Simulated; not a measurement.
## AlClO (Pmmn): the host for defect calculations

Aim: the runs on the perfect crystal AlClO (Pmmn) that a defect calculation needs first.

Calculated with an electronic-structure code; plane-wave PAW DFT, PBEsol; single point of the host's primitive cell on a dense mesh, in the first sound run; inputs show where later runs differ.

### Step 1. Set-up

The structure is orthorhombic, space group Pmmn (No. 59). Conventional cell: a = 3.139 Å, b = 3.638 Å, c = 8.287 Å, α = 90.00°, β = 90.00°, γ = 90.00°. Nearest to Al lie 4 O at 1.87 to 1.98 Å and 2 Cl at 2.30 Å. Nearest to Cl lie 2 Al at 2.30 Å. Nearest to O lie 4 Al at 1.87 to 1.98 Å. Farther neighbours and most contacts between anions are not listed.

### Step 2. Primitive cell on a dense mesh

A dense mesh gives the host's converged energy, against which the supercell's sampling is tested.

Contents of dense/input.yaml:

```yaml
crystal:
  lattice:
    - [3.1388512231, 0.0, 0.0]
    - [0.0, 3.6378670591, 0.0]
    - [0.0, 0.0, 8.2874769945]
  atoms:
    - { symbol: Al, position: [0.5, 0.0, 0.9007079656] }
    - { symbol: Al, position: [0.0, 0.5, 0.0992920344] }
    - { symbol: Cl, position: [0.0, 0.0, 0.6983615182] }
    - { symbol: Cl, position: [0.5, 0.5, 0.3016384818] }
    - { symbol: O, position: [0.5, 0.5, 0.9532312664] }
    - { symbol: O, position: [0.0, 0.0, 0.0467687336] }
basis:
  ecutwfc: 420
  xc_grid: 2
hamiltonian:
  xc: pbesol
kpoints:
  mp_grid: { grid: [9, 8, 4] }
scf:
  occupations: { method: fermi_dirac, width: 0.01 }
  max_iter: 80
```

Started as:

```console
dft run input.yaml --threads 4 --pin off --max-ram 7536MiB --backend cpu --events-out ev --progress --plain --runs-dir out
```

Numbers of over 12 decimals in the logs are rounded to 6 here.

What it wrote:

```text
Engine: dft, x86_64-unknown-linux-gnu
Pseudopotentials: kind: paw
Pseudopotential: Al, paw, valence charge 3, recommended cutoff 420 eV (normal), Al.paw
Pseudopotential: Cl, paw, valence charge 7, recommended cutoff 420 eV (normal), Cl.paw
Pseudopotential: O, paw, valence charge 6, recommended cutoff 420 eV (normal), O.paw
Functional definition: PBEsol
  exchange = pbesol_x
  correlation = pbesol_c
Crystal: 6 atoms, lattice volume = 94.632 Å³
Basis set: ecut = 420 eV, 1805 PW (Γ), exchange–correlation on 48×50×120 points (8 copies of the dense FFT grid, shifted against one another)
Bands: 22, of which v1, the nominal top of the filled ones, is band 16 counted from 1 (15 counted from 0)
Symmetry: 8 space group operations
Space group: Pmmn (ITA 59), of the structure as read, at distance tolerance 4.6e-5 Å
k-points: 75 of 288
Non-local potential: Al, projectors of the file, l = 0: 2, l = 1: 2, l = 2: 1
Non-local potential: Cl, projectors of the file, l = 0: 2, l = 1: 2, l = 2: 2
Non-local potential: O, projectors of the file, l = 0: 2, l = 1: 2, l = 2: 1
PAW form: soft (Blöchl's): semilocal exchange-correlation on the pseudo side does not see the compensation charge
PAW frozen core: Al, regenerated for the run's functional, and the local potential with it (the file was generated under x = pbe(κ = 0.804, μ = 0.219515), c = pbe(β = 0.066725))
PAW frozen core: Cl, regenerated for the run's functional, and the local potential with it (the file was generated under x = pbe(κ = 0.804, μ = 0.219515), c = pbe(β = 0.066725))
PAW frozen core: O, regenerated for the run's functional, and the local potential with it (the file was generated under x = pbe(κ = 0.804, μ = 0.219515), c = pbe(β = 0.066725))
PAW one-centre angular grid: Al, 110 points (default); XC on 64 Gauss nodes
PAW one-centre angular grid: Cl, 110 points (default); XC on 64 Gauss nodes
PAW one-centre angular grid: O, 110 points (default); XC on 64 Gauss nodes
Initial density: superposition of atomic densities (neutral atoms: chi_scale 0, normalization atom), corrected by the library's trained network
Initial wavefunctions: pseudopotential atomic-orbital guess
Functional: x = pbesol(κ = 0.804, μ = 0.123457), c = pbesol(β = 0.046)
SCF iter   1: F=—  HF=-4301.719943 eV  |F-HF|=—  |Δ(HF+E_count)|=         —  Δρ=9.32e-3  dr2=7.02e-2  ethr=1.77e-3  ⟨swp⟩=7.5  Hψ=9983  notcnv=0
preconditioner: auto → Resta (q_TF=auto, 2.277 Å⁻¹)  ε∞=3.2  [insulator: Δε(μ)=5.620 eV  Ē_g=14.453 eV  σ=0.010 eV  W_gap=1.00  n_scr=18 (ndim 8)  ℏωp=21.6 eV  f_vac=0.109  D(μ)=0.00/eV (n_scr^D=0)  ε∞_Penn≈3.2]
SCF iter   2: F=—  HF=-4301.699980 eV  |F-HF|=—  |Δ(HF+E_count)|=   2.00e-2  Δρ=2.19e-3  dr2=4.06e-3  ethr=2.20e-4  ⟨swp⟩=2.1  Hψ=3640  notcnv=0  defer=124
SCF iter   3: F=—  HF=-4301.699458 eV  |F-HF|=—  |Δ(HF+E_count)|=   5.21e-4  Δρ=9.04e-4  dr2=5.71e-4  ethr=1.27e-5  ⟨swp⟩=2.7  Hψ=2739  notcnv=0  defer=49
automatic band count: iteration 3 solves 21 bands in place of 22: the levels show a gap, and the empty bands left out lie too high to hold charge; the band table lists the bands solved (type scf.n_extra_bands for more)
SCF iter   4: F=—  HF=-4301.699518 eV  |F-HF|=—  |Δ(HF+E_count)|=   5.97e-5  Δρ=2.88e-4  dr2=4.76e-5  ethr=1.78e-6  ⟨swp⟩=2.7  Hψ=2657  notcnv=0  defer=49
SCF iter   5: F=—  HF=-4301.699545 eV  |F-HF|=—  |Δ(HF+E_count)|=   2.70e-5  Δρ=3.41e-5  dr2=1.13e-6  ethr=1.49e-7  ⟨swp⟩=2.5  Hψ=2761  notcnv=0  defer=49
SCF iter   6: F=-4301.699547 eV  HF=-4301.699547 eV  |F-HF|=5.63e-8  |Δ(HF+E_count)|=   2.09e-6  Δρ=7.69e-6  dr2=9.32e-8  ethr=3.13e-10  ⟨swp⟩=3.0  Hψ=4117  notcnv=0
SCF 1 converged in 6 iterations: F = -4301.699547 eV  dr2 = 9.32e-8
  greatest PAW one-centre occupation: 0.907 electrons in one spin orbital (limit 2), on the Cl atom at site 3 (counted from 0), in its partial waves of l = 0
SCF converged after 6 iterations
Free energy (F): -4301.699547 eV
Harris-Foulkes:  -4301.699547 eV  (|F-HF|=5.63e-8)
Internal energy: -4301.699547 eV  (E = F + TS)
E sigma→0 (E₀):  -4301.699547 eV
Fermi energy:    5.913495 eV
--- Per-component energies (eV) ---
  E_band       = -86.879471
  E_kinetic    = 731.724629
  E_local      = -1992.559499  (includes V_loc(G=0)·N_el)
  E_nonlocal   = 172.546487
  E_hartree    = 784.589114
  E_xc         = -440.557666
  E_vxc        = -493.630333  (∫ρ·V_xc dr)
  E_paw        = -2498.516714  (= ΣΔE_a)
  E_vpaw       = -74.147891  (= ΣTr[D̂ρ^β])
  E_aug_tail   = 0.005165  (compensation charges beyond the density's cutoff)
  E_ewald      = -1059.196780
  E_core_change = 0.265718  (= ΣΔE_core)
  E_smearing   = -0.000000  (= −TS)
  E_closure    = -0.000000  (closes the sum)
  Σ components = -4301.699547   (vs F -4301.699547, Δ=0.00e0)
```

It took 1.3 s on 4 threads of Intel Xeon Platinum 8375C at 2.90GHz (Ice Lake), shared host; peak memory 0.67 GiB; 4.6 s of CPU time.

Reading the cycles: dr2 is the Hartree energy of the density residual (eV), the measure of convergence; HF is the Harris–Foulkes estimate of the energy, which meets the free energy F at convergence.

### Step 3. Self-consistent run

This step: plane-wave PAW DFT, PBEsol; single point of the defect-free supercell, a test of its k-points.

System of this step: AlClO (Pmmn). The cell holds 48 atoms: 16 Al, 16 Cl and 16 O. Its edges and angles: a = 9.610 Å, b = 9.610 Å, c = 8.287 Å, α = 90.0°, β = 90.0°, γ = 81.6°.

Contents of pristine.sampling/input.yaml:

```yaml
crystal:
  lattice:
    - [6.2777024463, 7.2757341181, 0.0]
    - [-6.2777024463, 7.2757341181, 0.0]
    - [0.0, 0.0, 8.2874769945]
  atoms:
    - { symbol: Al, position: [0.125, 0.375, 0.9007079656] }
    - { symbol: Al, position: [0.375, 0.125, 0.9007079656] }
    - { symbol: Al, position: [0.125, 0.125, 0.0992920344] }
    - { symbol: Al, position: [0.375, 0.375, 0.0992920344] }
    - { symbol: Cl, position: [0.0, 0.0, 0.6983615182] }
    - { symbol: Cl, position: [0.25, 0.25, 0.6983615182] }
    - { symbol: Cl, position: [0.0, 0.25, 0.3016384818] }
    - { symbol: Cl, position: [0.25, 0.0, 0.3016384818] }
    - { symbol: O, position: [0.0, 0.25, 0.9532312664] }
    - { symbol: O, position: [0.25, 0.0, 0.9532312664] }
    - { symbol: O, position: [0.0, 0.0, 0.0467687336] }
    - { symbol: O, position: [0.25, 0.25, 0.0467687336] }
    - { symbol: Al, position: [0.125, 0.875, 0.9007079656] }
    - { symbol: Al, position: [0.375, 0.625, 0.9007079656] }
    - { symbol: Al, position: [0.125, 0.625, 0.0992920344] }
    - { symbol: Al, position: [0.375, 0.875, 0.0992920344] }
    - { symbol: Cl, position: [0.0, 0.5, 0.6983615182] }
    - { symbol: Cl, position: [0.25, 0.75, 0.6983615182] }
    - { symbol: Cl, position: [0.0, 0.75, 0.3016384818] }
    - { symbol: Cl, position: [0.25, 0.5, 0.3016384818] }
    - { symbol: O, position: [0.0, 0.75, 0.9532312664] }
    - { symbol: O, position: [0.25, 0.5, 0.9532312664] }
    - { symbol: O, position: [0.0, 0.5, 0.0467687336] }
    - { symbol: O, position: [0.25, 0.75, 0.0467687336] }
    - { symbol: Al, position: [0.625, 0.375, 0.9007079656] }
    - { symbol: Al, position: [0.875, 0.125, 0.9007079656] }
    - { symbol: Al, position: [0.625, 0.125, 0.0992920344] }
    - { symbol: Al, position: [0.875, 0.375, 0.0992920344] }
    - { symbol: Cl, position: [0.5, 0.0, 0.6983615182] }
    - { symbol: Cl, position: [0.75, 0.25, 0.6983615182] }
    - { symbol: Cl, position: [0.5, 0.25, 0.3016384818] }
    - { symbol: Cl, position: [0.75, 0.0, 0.3016384818] }
    - { symbol: O, position: [0.5, 0.25, 0.9532312664] }
    - { symbol: O, position: [0.75, 0.0, 0.9532312664] }
    - { symbol: O, position: [0.5, 0.0, 0.0467687336] }
    - { symbol: O, position: [0.75, 0.25, 0.0467687336] }
    - { symbol: Al, position: [0.625, 0.875, 0.9007079656] }
    - { symbol: Al, position: [0.875, 0.625, 0.9007079656] }
    - { symbol: Al, position: [0.625, 0.625, 0.0992920344] }
    - { symbol: Al, position: [0.875, 0.875, 0.0992920344] }
    - { symbol: Cl, position: [0.5, 0.5, 0.6983615182] }
    - { symbol: Cl, position: [0.75, 0.75, 0.6983615182] }
    - { symbol: Cl, position: [0.5, 0.75, 0.3016384818] }
    - { symbol: Cl, position: [0.75, 0.5, 0.3016384818] }
    - { symbol: O, position: [0.5, 0.75, 0.9532312664] }
    - { symbol: O, position: [0.75, 0.5, 0.9532312664] }
    - { symbol: O, position: [0.5, 0.5, 0.0467687336] }
    - { symbol: O, position: [0.75, 0.75, 0.0467687336] }
basis:
  ecutwfc: 420
  xc_grid: 2
hamiltonian:
  xc: pbesol
kpoints:
  mp_grid: { grid: [1, 1, 1] }
scf:
  occupations: { method: fermi_dirac, width: 0.01 }
  max_iter: 80
```

What it wrote:

```text
[...]
Crystal: 48 atoms, lattice volume = 757.059 Å³
Basis set: ecut = 420 eV, 14763 PW (Γ), exchange–correlation on 144×144×120 points (8 copies of the dense FFT grid, shifted against one another)
Bands: 176, of which v1, the nominal top of the filled ones, is band 128 counted from 1 (127 counted from 0)
Symmetry: 64 space group operations
[...]
k-points: 1
[...]
SCF iter   1: F=—  HF=-34413.577688 eV  |F-HF|=—  |Δ(HF+E_count)|=         —  Δρ=9.26e-3  dr2=5.46e-1  ethr=1.77e-3  ⟨swp⟩=8.0  Hψ=907  notcnv=0  defer=7
[...]
SCF iter   6: F=-34413.416862 eV  HF=-34413.416862 eV  |F-HF|=7.13e-7  |Δ(HF+E_count)|=   1.22e-5  Δρ=9.44e-6  dr2=6.79e-7  ethr=2.96e-10  ⟨swp⟩=3.0  Hψ=401  notcnv=0
SCF 1 converged in 6 iterations: F = -34413.416862 eV  dr2 = 6.79e-7
[...]
SCF converged after 6 iterations
Free energy (F): -34413.416862 eV
[...]
Internal energy: -34413.416862 eV  (E = F + TS)
E sigma→0 (E₀):  -34413.416862 eV
Fermi energy:    5.906223 eV
[...]
```

It took 1.4 s on 4 threads; peak memory 0.99 GiB; 4.8 s of CPU time.

This step gave:

```
energy over dense mesh : 0.003740 eV/atom
```

### Step 4. Defect free supercell relaxed from its symmetric sites

This cell, the one that will hold the defects, is built from the relaxed host. Its coarser k-points can move the atoms a little, so it is relaxed from the symmetric sites, as the reference for the test of stability.

This step: plane-wave PAW DFT, PBEsol; relaxation of the defect-free supercell from its symmetric sites.

pristine.symmetric/input.yaml, as its differences from pristine.sampling/input.yaml of step 3:

```diff
@@ -64 +64,12 @@
   max_iter: 80
+output:
+  forces: true
+relax:
+  f_tol: 0.01
+  max_steps: 60
+  escape_saddle: false
+checkpoint:
+  write: "../pristine.symmetric.run"
+  compress: false
+  write_wavefunctions: false
+  write_every: 100000
```

What it wrote:

```text
[... repeated set-up lines and file paths are left out, and long positions are rounded to six places ...]
[...]
Crystal: 48 atoms, lattice volume = 757.059 Å³
Basis set: ecut = 420 eV, 14763 PW (Γ), exchange–correlation on 144×144×120 points (8 copies of the dense FFT grid, shifted against one another)
Bands: 176, of which v1, the nominal top of the filled ones, is band 128 counted from 1 (127 counted from 0)
Symmetry: 64 space group operations
[...]
k-points: 1
[...]
SCF iter   1: F=—  HF=-34413.577691 eV  |F-HF|=—  |Δ(HF+E_count)|=         —  Δρ=9.26e-3  dr2=5.46e-1  ethr=1.77e-3  ⟨swp⟩=8.0  Hψ=907  notcnv=0  defer=7
[...]
SCF iter   6: F=-34413.416862 eV  HF=-34413.416862 eV  |F-HF|=7.00e-7  |Δ(HF+E_count)|=   1.22e-5  Δρ=9.54e-6  dr2=6.92e-7  ethr=9.77e-10  ⟨swp⟩=5.0  Hψ=559  notcnv=0
SCF 1 converged in 6 iterations: F = -34413.416862 eV  dr2 = 6.92e-7
[...]
relax step   1: F+E_penalty+E_count = -34413.41686224 eV  Δ(F+E_penalty+E_count) = +0.000e0 eV  max|allowed force component| = 1.717e-2 eV/Å  Δτ_max = 0.0000 Å  (6 SCF iters, dr2 threshold 2.50e-6 eV, accepted)
[...]
iter 1 solved again at ethr=2.75e-8 eV; its pass at ethr=3.10e-3 eV (dr2=7.04e-5 eV) is discarded
[...]
SCF iter   5: F=-34413.417152 eV  HF=-34413.417152 eV  |F-HF|=1.49e-8  |Δ(HF+E_count)|=   2.06e-8  Δρ=1.45e-6  dr2=1.53e-8  ethr=3.91e-11  ⟨swp⟩=4.0  Hψ=555  notcnv=0
SCF 2 converged in 5 iterations: F = -34413.417152 eV  dr2 = 1.53e-8
relax step   2: F+E_penalty+E_count = -34413.41715167 eV  Δ(F+E_penalty+E_count) = -2.894e-4 eV  max|allowed force component| = 3.774e-3 eV/Å  Δτ_max = 0.0016 Å  (5 SCF iters, accepted)
SCF converged after 5 iterations
Free energy (F): -34413.417152 eV
[...]
Internal energy: -34413.417152 eV  (E = F + TS)
E sigma→0 (E₀):  -34413.417152 eV
Fermi energy:    5.905047 eV
[...]
--- Forces (eV/Å), atoms counted from 1 ---
  atom   1  Al     0.00000000     0.00000000    -0.00237727
  atom   2  Al     0.00000000     0.00000000    -0.00237727
  atom   3  Al    -0.00000000    -0.00000000     0.00237727
  atom   4  Al     0.00000000    -0.00000000     0.00237727
  atom   5  Cl     0.00000000    -0.00000000    -0.00377404
  atom   6  Cl     0.00000000     0.00000000    -0.00377404
  atom   7  Cl     0.00000000    -0.00000000     0.00377404
  atom   8  Cl    -0.00000000     0.00000000     0.00377404
  atom   9  O     -0.00000000     0.00000000     0.00088073
  atom  10  O     -0.00000000     0.00000000     0.00088073
  atom  11  O      0.00000000    -0.00000000    -0.00088073
  atom  12  O      0.00000000     0.00000000    -0.00088073
  atom  13  Al     0.00000000     0.00000000    -0.00237727
  atom  14  Al     0.00000000     0.00000000    -0.00237727
  atom  15  Al    -0.00000000    -0.00000000     0.00237727
  atom  16  Al    -0.00000000    -0.00000000     0.00237727
  atom  17  Cl     0.00000000     0.00000000    -0.00377404
  atom  18  Cl     0.00000000    -0.00000000    -0.00377404
  atom  19  Cl     0.00000000    -0.00000000     0.00377404
  atom  20  Cl    -0.00000000     0.00000000     0.00377404
  atom  21  O      0.00000000    -0.00000000     0.00088073
  atom  22  O      0.00000000    -0.00000000     0.00088073
  atom  23  O      0.00000000    -0.00000000    -0.00088073
  atom  24  O      0.00000000     0.00000000    -0.00088073
  atom  25  Al     0.00000000    -0.00000000    -0.00237727
  atom  26  Al     0.00000000     0.00000000    -0.00237727
  atom  27  Al    -0.00000000    -0.00000000     0.00237727
  atom  28  Al    -0.00000000     0.00000000     0.00237727
  atom  29  Cl     0.00000000     0.00000000    -0.00377404
  atom  30  Cl    -0.00000000     0.00000000    -0.00377404
  atom  31  Cl     0.00000000    -0.00000000     0.00377404
  atom  32  Cl    -0.00000000    -0.00000000     0.00377404
  atom  33  O      0.00000000    -0.00000000     0.00088073
  atom  34  O      0.00000000     0.00000000     0.00088073
  atom  35  O      0.00000000     0.00000000    -0.00088073
  atom  36  O      0.00000000     0.00000000    -0.00088073
  atom  37  Al     0.00000000    -0.00000000    -0.00237727
  atom  38  Al    -0.00000000     0.00000000    -0.00237727
  atom  39  Al    -0.00000000    -0.00000000     0.00237727
  atom  40  Al    -0.00000000    -0.00000000     0.00237727
  atom  41  Cl    -0.00000000     0.00000000    -0.00377404
  atom  42  Cl     0.00000000    -0.00000000    -0.00377404
  atom  43  Cl     0.00000000    -0.00000000     0.00377404
  atom  44  Cl     0.00000000    -0.00000000     0.00377404
  atom  45  O      0.00000000     0.00000000     0.00088073
  atom  46  O      0.00000000     0.00000000     0.00088073
  atom  47  O     -0.00000000    -0.00000000    -0.00088073
  atom  48  O      0.00000000     0.00000000    -0.00088073
  max |Σ_I F_I| component: 1.73e-18 eV/Å
--- Relaxed structure (2 steps of the walk, 2 accepted, 0 SCFs on fresh bases) ---
  F+E_penalty+E_count = -34413.41715167 eV   max|allowed force component| = 3.774e-3 eV/Å
  atoms:
    - { symbol: Al, position: [0.125, 0.375, 0.900641] }
    - { symbol: Al, position: [0.375, 0.125, 0.900641] }
    - { symbol: Al, position: [0.125, 0.125, 0.099359] }
    - { symbol: Al, position: [0.375000, 0.375000, 0.099359] }
    - { symbol: Cl, position: [0, 0, 0.698166] }
    - { symbol: Cl, position: [0.25, 0.25, 0.698166] }
    - { symbol: Cl, position: [0.0, 0.25, 0.301834] }
    - { symbol: Cl, position: [0.25, 0.0, 0.301834] }
    - { symbol: O, position: [0.0, 0.25, 0.953248] }
    - { symbol: O, position: [0.25, 0.0, 0.953248] }
    - { symbol: O, position: [0, 0, 0.046752] }
    - { symbol: O, position: [0.25, 0.25, 0.046752] }
    - { symbol: Al, position: [0.125000, 0.875, 0.900641] }
    - { symbol: Al, position: [0.375, 0.625, 0.900641] }
    - { symbol: Al, position: [0.125000, 0.625, 0.099359] }
    - { symbol: Al, position: [0.375000, 0.875, 0.099359] }
    - { symbol: Cl, position: [0.0, 0.5, 0.698166] }
    - { symbol: Cl, position: [0.25, 0.75, 0.698166] }
    - { symbol: Cl, position: [-5.551115123125783e-17, 0.75, 0.301834] }
    - { symbol: Cl, position: [0.250000, 0.500000, 0.301834] }
    - { symbol: O, position: [-5.551115123125783e-17, 0.75, 0.953248] }
    - { symbol: O, position: [0.250000, 0.500000, 0.953248] }
    - { symbol: O, position: [0.0, 0.5, 0.046752] }
    - { symbol: O, position: [0.25, 0.75, 0.046752] }
    - { symbol: Al, position: [0.625, 0.375, 0.900641] }
    - { symbol: Al, position: [0.875, 0.125000, 0.900641] }
    - { symbol: Al, position: [0.625, 0.125000, 0.099359] }
    - { symbol: Al, position: [0.875, 0.375000, 0.099359] }
    - { symbol: Cl, position: [0.5, 0.0, 0.698166] }
    - { symbol: Cl, position: [0.75, 0.25, 0.698166] }
    - { symbol: Cl, position: [0.500000, 0.250000, 0.301834] }
    - { symbol: Cl, position: [0.75, -5.551115123125783e-17, 0.301834] }
    - { symbol: O, position: [0.500000, 0.250000, 0.953248] }
    - { symbol: O, position: [0.75, -5.551115123125783e-17, 0.953248] }
    - { symbol: O, position: [0.5, 0.0, 0.046752] }
    - { symbol: O, position: [0.75, 0.25, 0.046752] }
    - { symbol: Al, position: [0.625000, 0.875000, 0.900641] }
    - { symbol: Al, position: [0.875000, 0.625000, 0.900641] }
    - { symbol: Al, position: [0.625, 0.625, 0.099359] }
    - { symbol: Al, position: [0.875, 0.875, 0.099359] }
    - { symbol: Cl, position: [0.5, 0.5, 0.698166] }
    - { symbol: Cl, position: [0.750000, 0.750000, 0.698166] }
    - { symbol: Cl, position: [0.5, 0.75, 0.301834] }
    - { symbol: Cl, position: [0.75, 0.5, 0.301834] }
    - { symbol: O, position: [0.5, 0.75, 0.953248] }
    - { symbol: O, position: [0.75, 0.5, 0.953248] }
    - { symbol: O, position: [0.5, 0.5, 0.046752] }
    - { symbol: O, position: [0.750000, 0.750000, 0.046752] }
```

Elapsed: 3 s, on 4 threads; peak memory 1 GiB.

Hardly anything moved in the relaxation; the energy changed by under 0.2 meV an atom.

(Continued in part 2 of 2.)

[Logs are printed without paths, hosts, clocks, repeated set-up lines and the standing remarks that a program may print on its own settings, such as how far it seeks lower states.]

[Hosts, paths, dates, database ids (printed as entryN), source tags and the programs' standing remarks are cut or masked in the printed files.]

[Runs of the host that timed out are not shown.]

[For some hosts the program warned that the k-mesh of the response run may be too coarse for force constants and the static dielectric constant; such warnings are not always shown.]
